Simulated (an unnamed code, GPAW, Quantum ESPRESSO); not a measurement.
# Simulated XPS, UPS and emission spectra of AuCu3, part 2 of 8

Wanted: projected DOS of AuCu3, weighted into photoemission and X-ray emission spectra, at several levels of theory.

unnamed code, Quantum ESPRESSO 7.5 and GPAW 26.7.0; DFT, PBE, plane-wave PAW, default files, scalar-relativistic (the session's first sound run).

So far: Starting point; Self-consistent run, DOS and bands.

## 2. Self-consistent run, DOS and bands (continued)

Electrostatic potential energy in the ac plane at fractional y = 0.000, with atoms of Au and Cu within 0.2 Å of it. With pseudopotentials it is smooth inside the atoms' cores, unlike the true potential.

Ten even steps from '0' (-37 eV) to '9' (21 eV), each cell a mean:
```
00158999998410
01378999998621
45789988999865
88998765689988
99997411258999
99986100026999
99985100026999
99997300147999
89998643578999
56789988899876
12479999998742
00158999998410
10148999997300
```
Columns run along a (3.7 Å; values clipped at the 3rd and 97th percentile), rows up along c (3.7 Å). Atoms in or near the plane, at fractional coordinates: Au at (0.00, 0.00), Cu at (0.50, 0.50).

Valence density in the ac plane at fractional y = 0.000, with atoms of Au and Cu within 0.2 Å of it. It is the smooth field of the valence electrons, not physical close to the nuclei.

Ten steps, logarithmic in the rise over the least value, from '0' (0 e/Å³) to '9' (53 e/Å³), each cell a mean:
```
66521000001356
55320000001245
32210000000123
11000122210011
00001366531000
00002589842000
00002699852000
00001477631000
00001234310000
22100001000112
54310000000234
66421000001356
76531000001456
```
Columns run along a (3.7 Å), rows up along c (3.7 Å). Atoms in or near the plane, at fractional coordinates: Au at (0.00, 0.00), Cu at (0.50, 0.50).

Recipe: projected DOS times atomic cross section and asymmetry factor (linear light, 30° from the polarisation), occupied states only, Fermi edge at 77 K, a Lorentzian width of 0.2 eV growing by 0.03 eV per eV of binding energy, and a resolution of 0.6 eV. Curves are cut 10 eV under the photon energy, above any shell that the free atom's threshold puts out of reach, or at the lower edge of the window: 11.2 eV at 21.2 eV, 11.2 eV at 150 eV, 11.2 eV at 1486.7 eV and 11.2 eV at 9251.7 eV. A star in tables and legends marks shells that hold the states left over by the projection (1.5 % of the filled ones), a stand-in for orbitals that the files don't project on. Matrix elements of the solid and inelastic losses aren't modelled, nor non-dipole terms, which matter above 3 keV.

How the area divides among the shells (%):

```
shell  21.2 eV  150 eV  1486.7 eV  9251.7 eV
Au 6s      0.3     0.1        0.8        5.5
Au 5d     56.7     2.8       51.7       83.1
Cu 4s      0.4     0.4        2.3        7.1
Cu 3d     42.4    96.8       45.1        4.0
```

At this lattice the functional leaves a pressure of 4.9 GPa, which widens the bands against the functional's own equilibrium. At the Fermi level the DOS is 1.02 states/eV a cell.

## 3. With spin–orbit coupling

This step: DFT, PBE, plane-wave PAW, default files, with spin-orbit coupling (unnamed code).

Spin–orbit coupling splits and shifts levels of heavy atoms, so the bands are solved again with spinors.

The input, input.yaml:

```yaml
crystal:
  lattice:
    - [3.74, 0.0, 0.0]
    - [0.0, 3.74, 0.0]
    - [0.0, 0.0, 3.74]
  atoms:
    - { symbol: Au, position: [0.0, 0.0, 0.0] }
    - { symbol: Cu, position: [0.5, 0.5, 0.0] }
    - { symbol: Cu, position: [0.5, 0.0, 0.5] }
    - { symbol: Cu, position: [0.0, 0.5, 0.5] }
kpoints:
  mp_grid: { grid: [10, 10, 10] }
  band_path:
    path:
      - [[0.0, 0.0, 0.0], [0.0, 0.5, 0.0], [0.5, 0.5, 0.0], [0.0, 0.0, 0.0], [0.5, 0.5, 0.5], [0.0, 0.5, 0.0]]
      - [[0.5, 0.5, 0.5], [0.5, 0.5, 0.0]]
    npoints: 15
scf:
  occupations: { method: fermi_dirac, width: 0.05 }
  n_extra_bands: 24
hamiltonian:
  xc: pbe
  pseudopotentials: { kind: paw_fr }
output:
  forces: true
  stress: true
  dos:
    projected: true
    de: 0.05
    e_range: [-30, 12]
    nscf_kmesh: { grid: [16, 16, 16] }
    method: { smearing: { sigma: 0.08, scheme: gaussian } }
  fatbands: true
magnetization:
  noncollinear: true
  spin_orbit: true
```

Started as:

```console
dft run input.yaml --threads 4 --pin off --max-ram 8192MiB --backend cpu --events-out ev --progress --plain --runs-dir out
```

Numbers of over 12 decimals in the logs are rounded to 6 here.

The log of the run:

```text
[...]
non-collinear run that drives no moment, with spin-orbit: no starting moment large enough to seed its density (crystal.atoms[].spin), no starting occupations that ask for one, no magnetisation constraint and no magnetic field, so the semilocal B_xc is pinned to zero
Crystal: 4 atoms, lattice volume = 52.314 Å³
Basis set: ecut = 420 eV, 1021 PW (Γ), exchange–correlation on 50×50×50 points (8 copies of the dense FFT grid, shifted against one another)
Bands: 100, of which v1, the nominal top of the filled ones, is band 76 counted from 1 (75 counted from 0)
Symmetry: 48 space group operations + 48 with time reversal
[...]
k-points: 56 of 1000
Projection manifold: j_resolved (fully-relativistic pseudo-atomic orbitals)
[...]
SCF iter   1: F=—  HF=-33069.263875 eV  |F-HF|=—  |Δ(HF+E_count)|=         —  Δρ=1.88e-1  dr2=3.12e1  dr2_m=0.00e0 (ungated)  ethr=3.10e-3  |M|=0.00e0 ∫|m|=0.00e0 μB  |m|>n=0.0e0 m-floor=0.0e0 τ_xc=0.0e0  β_m=0.30  ⟨swp⟩=5.8  Hψ=12185  notcnv=0  defer=338
[...]
spin=Noncollinear: Kerker preconditioning applied to the charge; magnetization (m_x, m_y, m_z) channels mix plain (no charge-response kernel on spin).
SCF iter   2: F=—  HF=-33065.099629 eV  |F-HF|=—  |Δ(HF+E_count)|=    4.16e0  Δρ=9.71e-2  dr2=7.53e0  dr2_m=0.00e0 (ungated)  ethr=3.10e-3  |M|=0.00e0 ∫|m|=0.00e0 μB  |m|>n=0.0e0 m-floor=0.0e0 τ_xc=0.0e0  β_m=0.43  ⟨swp⟩=2.1  Hψ=4897  notcnv=0  defer=862
[...]
SCF iter  11: F=-33063.614199 eV  HF=-33063.614199 eV  |F-HF|=7.85e-9  |Δ(HF+E_count)|=   4.61e-8  Δρ=1.29e-5  dr2=4.30e-8  dr2_m=0.00e0 (ungated)  ethr=1.32e-10  |M|=0.00e0 ∫|m|=0.00e0 μB  |m|>n=0.0e0 m-floor=0.0e0 τ_xc=0.0e0  ⟨swp⟩=10.1  Hψ=12827  notcnv=0
SCF 1 converged in 11 iterations: F = -33063.614199 eV  dr2 = 4.30e-8
[...]
NSCF: frozen V_eff on 92 k-points
[...]
SCF converged after 11 iterations
Magnetization: |M| = 0.0000 μB,  M = (+0.0000, +0.0000, +0.0000) μB
Absolute magnetization: 0.0000 μB (∫|m|)
  site 0: m = (+0.0000, +0.0000, +0.0000) μB, |m| = 0.0000 μB  (R = 1.09 Å)
  site 1: m = (+0.0000, +0.0000, +0.0000) μB, |m| = 0.0000 μB  (R = 1.09 Å)
  site 2: m = (+0.0000, +0.0000, +0.0000) μB, |m| = 0.0000 μB  (R = 1.09 Å)
  site 3: m = (+0.0000, +0.0000, +0.0000) μB, |m| = 0.0000 μB  (R = 1.09 Å)
Free energy (F): -33063.614199 eV
[...]
Internal energy: -33063.602773 eV  (E = F + TS)
E sigma→0 (E₀):  -33063.608486 eV
Entropy (-TS):   -0.011426 eV (-2.856 meV/atom)
Fermi energy:    18.230213 eV
[...]
--- Stress (GPa, compression-positive) ---
        4.383418      -0.000000       0.000000
        0.000000       4.383418       0.000000
       -0.000000       0.000000       4.383418
  P = ⅓ Tr σ = 4.3834 GPa (43.834 kbar)
--- Band table (eV; the first three rows and the last of 56) ---
  k-point 0: bands = [... 72 lower, 17.0986, 17.0986, 18.9514, 18.9514, 19.6025, 19.6025, 19.6025, 19.6025, ... 20 higher]
  k-point 1: bands = [... 72 lower, 16.9907, 16.9907, 18.6527, 18.6527, 19.6259, 19.6259, 19.9805, 19.9805, ... 20 higher]
  k-point 2: bands = [... 72 lower, 16.9197, 16.9197, 17.4131, 17.4131, 20.4463, 20.4463, 20.8578, 20.8578, ... 20 higher]
  k-point 55: bands = [... 72 lower, 16.7789, 16.7789, 17.0818, 17.0818, 17.3459, 17.3459, 17.3459, 17.3459, ... 20 higher]
```

Wall time 72 s (4 threads of Intel Xeon at 2.60GHz (Ice Lake), shared host); peak memory 1.2 GiB; 4.7 min of CPU time.

This step gave:

```
free energy                                    : -33063.6142 eV
energy at zero smearing                        : -33063.6085 eV
smearing term TS                               : 0.01143 eV
Fermi energy                                   : 18.23 eV
pressure                                       : 4.383 GPa
share of occupied states in no projected shell : 0.0157 of the occupied states in the window
DOS at the Fermi level                         : 1.210 states/eV/cell
```

The electronic bands at the labelled points (eV, zero at the Fermi level; # counts the bands kept):

```
          point    #41    #42    #43    #44    #45    #46    #47    #48
              Γ  -1.16  -1.16   0.69   0.69   1.34   1.34   1.34   1.34
0.47 of the way  -1.35  -1.35  -1.26  -1.26   2.53   2.53   2.95   2.95
              X  -1.55  -1.55  -1.38  -1.38   5.27   5.27   6.07   6.07
0.47 of the way  -1.61  -1.61  -1.57  -1.57   2.33   2.33   2.92   2.92
              M  -0.60  -0.60  -0.49  -0.49  -0.41  -0.41   0.35   0.35
0.47 of the way  -1.72  -1.72  -0.04  -0.04   0.24   0.24   4.56   4.56
              Γ  -1.16  -1.16   0.69   0.69   1.34   1.34   1.34   1.34
0.47 of the way  -1.52  -1.52   0.92   0.92   1.01   1.01   1.07   1.07
              R  -1.48  -1.48  -1.18  -1.18  -0.91  -0.91  -0.91  -0.91
0.53 of the way  -1.66  -1.66  -1.60  -1.60   2.27   2.27   2.62   2.62
              X  -1.55  -1.55  -1.38  -1.38   5.27   5.27   6.07   6.07
      jump to R  -1.48  -1.48  -1.18  -1.18  -0.91  -0.91  -0.91  -0.91
0.47 of the way  -0.80  -0.80  -0.57  -0.57  -0.47  -0.47  -0.09  -0.09
              M  -0.60  -0.60  -0.49  -0.49  -0.41  -0.41   0.35   0.35
```

Of the projections kept (Au s, Au d, Cu s, Cu d, not projected), the largest for each band there; the rest of the weight can lie on other orbitals:

```
point        #41        #42                 #43                 #44                 #45                 #46                 #47                 #48
    Γ  Cu d 0.66  Cu d 0.66  not projected 1.00  not projected 1.00  not projected 1.00  not projected 1.00  not projected 1.00  not projected 1.00
    X  Cu d 1.00  Cu d 1.00           Cu d 0.70           Cu d 0.70  not projected 0.98  not projected 0.98  not projected 0.98  not projected 0.98
    M  Cu d 0.59  Cu d 0.59           Cu d 0.54           Cu d 0.54           Cu d 0.46           Cu d 0.46           Cu s 0.50           Cu s 0.50
    Γ  Cu d 0.66  Cu d 0.66  not projected 1.00  not projected 1.00  not projected 1.00  not projected 1.00  not projected 1.00  not projected 1.00
    R  Cu d 0.76  Cu d 0.76  not projected 1.00  not projected 1.00  not projected 1.00  not projected 1.00  not projected 1.00  not projected 1.00
    X  Cu d 1.00  Cu d 1.00           Cu d 0.70           Cu d 0.70  not projected 0.98  not projected 0.98  not projected 0.98  not projected 0.98
```

The DOS has structure finer than the step of the table below, so its rows give means over 1 eV, whole bins alone (the curve runs from -11.4 to 11.9 eV). Peaks (eV: height): total -6.5: 9.04, -3.1: 14.6, -2.3: 14.5, -1.7: 17.5; Cu 3d -4.3: 3.00, -3.1: 13.2, -2.3: 13.4, -1.7: 15.4; Au 5d -6.5: 6.26, -5.6: 4.95, -4.9: 4.74, -1.7: 1.79; Cu 4s -6.5: 1.33, -5.6: 0.885, 4.7: 0.607, 5.1: 0.516; Au 6s -6.5: 0.287, -6.0: 0.314, -5.5: 0.501, -4.3: 0.278.

* holds the states left over by the projection beside any projected weight of its own, shared among the starred shells. Table of DOS by E, zero at the Fermi level; means over each step; values in states/eV/cell:

```
E (eV)   total    Cu 3d    Au 5d   Cu 4s    Au 6s   Cu 4p*   Au 6p*
   -10  0.0308   8.7e-5   1.0e-5  0.0215  0.00906   7.5e-5   4.1e-5
    -9   0.287  0.00213  0.00246   0.193   0.0874  0.00111   8.9e-4
    -8   0.570   0.0168   0.0375   0.326    0.184  0.00315  0.00225
    -7    2.16    0.237     1.18   0.525    0.206  0.00943  0.00517
    -6    4.25    0.713     2.82   0.470    0.203   0.0283   0.0116
    -5    4.63     1.35     2.79   0.273    0.151   0.0477   0.0177
    -4    3.98     2.80    0.739   0.273    0.101   0.0459   0.0184
    -3    12.1     10.8    0.756   0.285   0.0450    0.162   0.0592
    -2    13.3     12.0     1.07   0.152   0.0442   0.0651   0.0230
    -1    2.15     1.34    0.260   0.336   0.0867   0.0947   0.0324
     0    1.12    0.306   0.0951   0.327    0.133    0.197   0.0661
     1    1.09    0.164   0.0715   0.325    0.125    0.306    0.102
     2   0.944   0.0831   0.0381   0.249   0.0796    0.371    0.124
     3   0.797   0.0513   0.0200   0.168   0.0829    0.357    0.119
     4    1.03   0.0513   0.0274   0.347    0.113    0.365    0.122
     5    1.14   0.0339   0.0286   0.405   0.0614    0.457    0.153
     6    1.08   0.0194   0.0156   0.250   0.0419    0.567    0.189
     7    1.28   0.0163   0.0113   0.316   0.0733    0.644    0.215
     8    1.46   0.0120   0.0101   0.292   0.0501    0.824    0.275
     9    1.57  0.00816  0.00613   0.156   0.0460     1.02    0.339
    10    1.47  0.00490  0.00375  0.0796   0.0202     1.02    0.339
    11    1.89  0.00375  0.00396  0.0486   0.0193     1.36    0.453
```

This run's widths, added to any smearing of the DOS itself: Gaussian 0.35 eV, Lorentzian 0.05 eV plus 0.08 an eV of depth. Intensity against binding energy, zero at the Fermi level; values in % of the maximum within 13 eV:

```
binding energy (eV)  21.2 eV  60 eV  150 eV  1486.7 eV  9251.7 eV
               -1.0     1.14  0.963   0.849       1.11      1.000
               -0.5     1.58   1.36    1.22       1.56       1.38
                0.0     4.52   3.73    3.29       4.80       6.07
                0.5     8.82   7.86    7.34       9.52       10.4
                1.0     16.7   15.2    14.3       17.1       15.1
                1.5     70.3   66.4    63.7       69.6       46.2
                2.0     95.2   97.6    98.9       95.8       47.8
                2.5     85.5   88.5    90.1       86.4       41.9
                3.0     81.5   84.8    86.6       82.7       40.3
                3.5     63.0   62.1    61.4       63.3       38.0
                4.0     38.3   29.0    22.9       36.6       39.3
                4.5     51.2   30.9    17.8       46.9       65.8
                5.0     70.7   36.3    14.1       62.8       99.7
                5.5     67.0   33.3    11.6       59.6       98.1
                6.0     58.2   27.4    7.53       51.6       88.5
                6.5     60.0   27.4    6.42       53.2       93.4
                7.0     27.4   12.7    3.29       25.0       45.4
                7.5     10.4   5.01    1.62       10.1       20.1
                8.0     5.31   2.65    1.01       5.55       11.9
                8.5     3.17   1.64   0.698       3.49       7.77
                9.0     2.11   1.12   0.516       2.37       5.31
                9.5     1.51  0.820   0.396       1.65       3.50
               10.0     1.14  0.630   0.312       1.16       2.20
               10.5    0.897  0.505   0.257      0.877       1.52
               11.0    0.732  0.418   0.218      0.703       1.16
```

Spectra as before, but with a recipe of its own (widths, and in some runs the light), which changes peak heights and what is resolved: Gaussian 0.35 eV, Lorentzian 0.05 eV plus 0.08 times the binding energy, unpolarised light, analyser at 54.7°, Fermi edge at 300 K; some photon energies differ too.

Side by side:

```
                               quantity  this run  base run  difference
DOS at the Fermi level (states/eV/cell)    1.2099    1.0183       0.192
```

## 4. With PBEsol

This step: DFT, PBEsol, plane-wave PAW, default files, scalar-relativistic (unnamed code).

The run is repeated with PBEsol on the same cell, to see how much the levels hang on the functional.

input.yaml, the sections that differ from step 3:

```yaml
scf:
  occupations: { method: fermi_dirac, width: 0.05 }
  n_extra_bands: 12
hamiltonian:
  xc: pbesol
  pseudopotentials: { kind: paw }
output:
  forces: true
  stress: true
  dos:
    projected: true
    de: 0.05
    e_range: [-30, 12]
    nscf_kmesh: { grid: [16, 16, 16] }
  fatbands: true
# crystal, kpoints: as in step 3
# magnetization: removed
```

The log of the run:

```text
[...]
Crystal: 4 atoms, lattice volume = 52.314 Å³
Basis set: ecut = 420 eV, 1021 PW (Γ), exchange–correlation on 50×50×50 points (8 copies of the dense FFT grid, shifted against one another)
Bands: 50, of which v1, the nominal top of the filled ones, is band 38 counted from 1 (37 counted from 0)
Symmetry: 48 space group operations
[...]
k-points: 56 of 1000
[...]
SCF iter   1: F=—  HF=-32773.605224 eV  |F-HF|=—  |Δ(HF+E_count)|=         —  Δρ=1.95e-2  dr2=1.11e-1  ethr=1.77e-3  ⟨swp⟩=5.5  Hψ=9638  notcnv=0  defer=75
[...]
SCF iter   8: F=-32773.581220 eV  HF=-32773.581220 eV  |F-HF|=1.59e-9  |Δ(HF+E_count)|=   3.88e-8  Δρ=2.70e-6  dr2=2.80e-9  ethr=1.32e-10  ⟨swp⟩=9.1  Hψ=11540  notcnv=0
SCF 1 converged in 8 iterations: F = -32773.581220 eV  dr2 = 2.80e-9
[...]
SCF converged after 8 iterations
Free energy (F): -32773.581220 eV
[...]
Internal energy: -32773.569194 eV  (E = F + TS)
E sigma→0 (E₀):  -32773.575207 eV
Entropy (-TS):   -0.012026 eV (-3.006 meV/atom)
Fermi energy:    17.994771 eV
[...]
--- Stress (GPa, compression-positive) ---
       -3.612571       0.000000       0.000000
        0.000000      -3.612571       0.000000
        0.000000       0.000000      -3.612571
  P = ⅓ Tr σ = -3.6126 GPa (-36.126 kbar)
--- Band table (eV; the first three rows and the last of 56) ---
  k-point 0: bands = [... 34 lower, 16.6597, 16.6597, 16.6597, 19.1953, 19.1953, 19.1953, 24.0381, 25.5593, ... 8 higher]
  k-point 1: bands = [... 34 lower, 16.5268, 16.5268, 16.6595, 18.5141, 19.5790, 19.5790, 24.3398, 25.5143, ... 8 higher]
  k-point 2: bands = [... 34 lower, 16.3549, 16.5191, 16.6590, 17.1816, 20.4598, 20.4598, 24.6396, 25.3885, ... 8 higher]
  k-point 55: bands = [... 34 lower, 16.4474, 16.4474, 16.8511, 16.8728, 16.8728, 16.8728, 20.5157, 22.1622, ... 8 higher]
```

Wall time 7 s (4 threads); peak memory 0.55 GiB; 26 s of CPU time.

This step gave:

```yaml
free_energy: -32773.5812 eV
energy_at_zero_smearing: -32773.5752 eV
smearing_term_ts: 0.01203 eV
fermi_energy: 17.99 eV
pressure: -3.613 GPa
share_of_occupied_states_in_no_projected_shell: 0.0155 of the occupied states in the window
dos_at_the_fermi_level: 1.024 states/eV/cell
```

Electronic bands along the path, in eV, zero at the Fermi level; # counts the bands kept:

```
          point    #19    #20    #21    #22    #23    #24   #25   #26
              Γ  -1.39  -1.39  -1.39   1.15   1.15   1.15  5.99  7.51
0.47 of the way  -1.73  -1.52  -1.39  -1.31   2.77   2.77  6.68  7.29
              X  -2.00  -1.93  -1.52  -1.39   5.74   5.74  6.52  6.52
0.47 of the way  -1.78  -1.75  -1.62  -1.58   2.37   2.89  6.92  7.14
              M  -2.25  -2.16  -0.53  -0.53  -0.42   0.32  8.53  9.43
0.47 of the way  -1.86  -1.83  -1.73  -0.03   0.23   4.61  4.98  7.47
              Γ  -1.39  -1.39  -1.39   1.15   1.15   1.15  5.99  7.51
0.47 of the way  -1.61  -1.56  -1.56   1.00   1.01   1.01  6.39  6.92
              R  -1.60  -1.60  -1.19  -1.17  -1.17  -1.17  2.47  4.12
0.53 of the way  -1.76  -1.70  -1.68  -1.67   2.40   2.54  3.69  4.45
              X  -2.00  -1.93  -1.52  -1.39   5.74   5.74  6.52  6.52
      jump to R  -1.60  -1.60  -1.19  -1.17  -1.17  -1.17  2.47  4.12
0.47 of the way  -1.82  -1.81  -0.66  -0.66  -0.51  -0.12  4.72  5.30
              M  -2.25  -2.16  -0.53  -0.53  -0.42   0.32  8.53  9.43
```

Of the projections kept (Au s, Au d, Cu s, Cu d, not projected), the largest for each band there; the rest of the weight can lie on other orbitals:

```
point        #19        #20                 #21                 #22                 #23                 #24                 #25                 #26
    Γ  Cu d 0.71  Cu d 0.71           Cu d 0.71  not projected 1.00  not projected 1.00  not projected 1.00           Au s 0.64           Cu s 0.90
    X  Cu d 0.80  Cu d 1.00           Cu d 1.00           Cu d 0.72  not projected 0.98  not projected 0.98  not projected 0.98  not projected 0.98
    M  Cu d 1.00  Cu d 1.00           Cu d 0.57           Cu d 0.57           Cu d 0.47           Cu s 0.50  not projected 0.99  not projected 0.93
    Γ  Cu d 0.71  Cu d 0.71           Cu d 0.71  not projected 1.00  not projected 1.00  not projected 1.00           Au s 0.64           Cu s 0.90
    R  Cu d 0.82  Cu d 0.82  not projected 1.00  not projected 1.00  not projected 1.00  not projected 1.00           Au s 0.76           Cu s 0.85
    X  Cu d 0.80  Cu d 1.00           Cu d 1.00           Cu d 0.72  not projected 0.98  not projected 0.98  not projected 0.98  not projected 0.98
```

The two runs compared:

```
                               quantity  this run  base run  difference
DOS at the Fermi level (states/eV/cell)     1.024    1.0183     0.00570
```

Of the bands kept, 3 cross the Fermi level on this path.

(Part 2 of 8 ends here.)

[Logs are printed without paths, hosts, clocks, repeated set-up lines and the standing remarks that a program may print on its own settings, such as how far it seeks lower states.]

[Hosts, paths, dates, database ids (printed as entryN), source tags and the programs' standing remarks are cut or masked in the printed files.]

[Maps of the electrostatic potential energy from the unnamed code leave out the sawtooth potential of an applied field or a dipole correction, so their vacuum need not be flat; work functions include it.]

[Peak lists hold at most the 14 tallest peaks of each spectrum; further lines can be left out.]
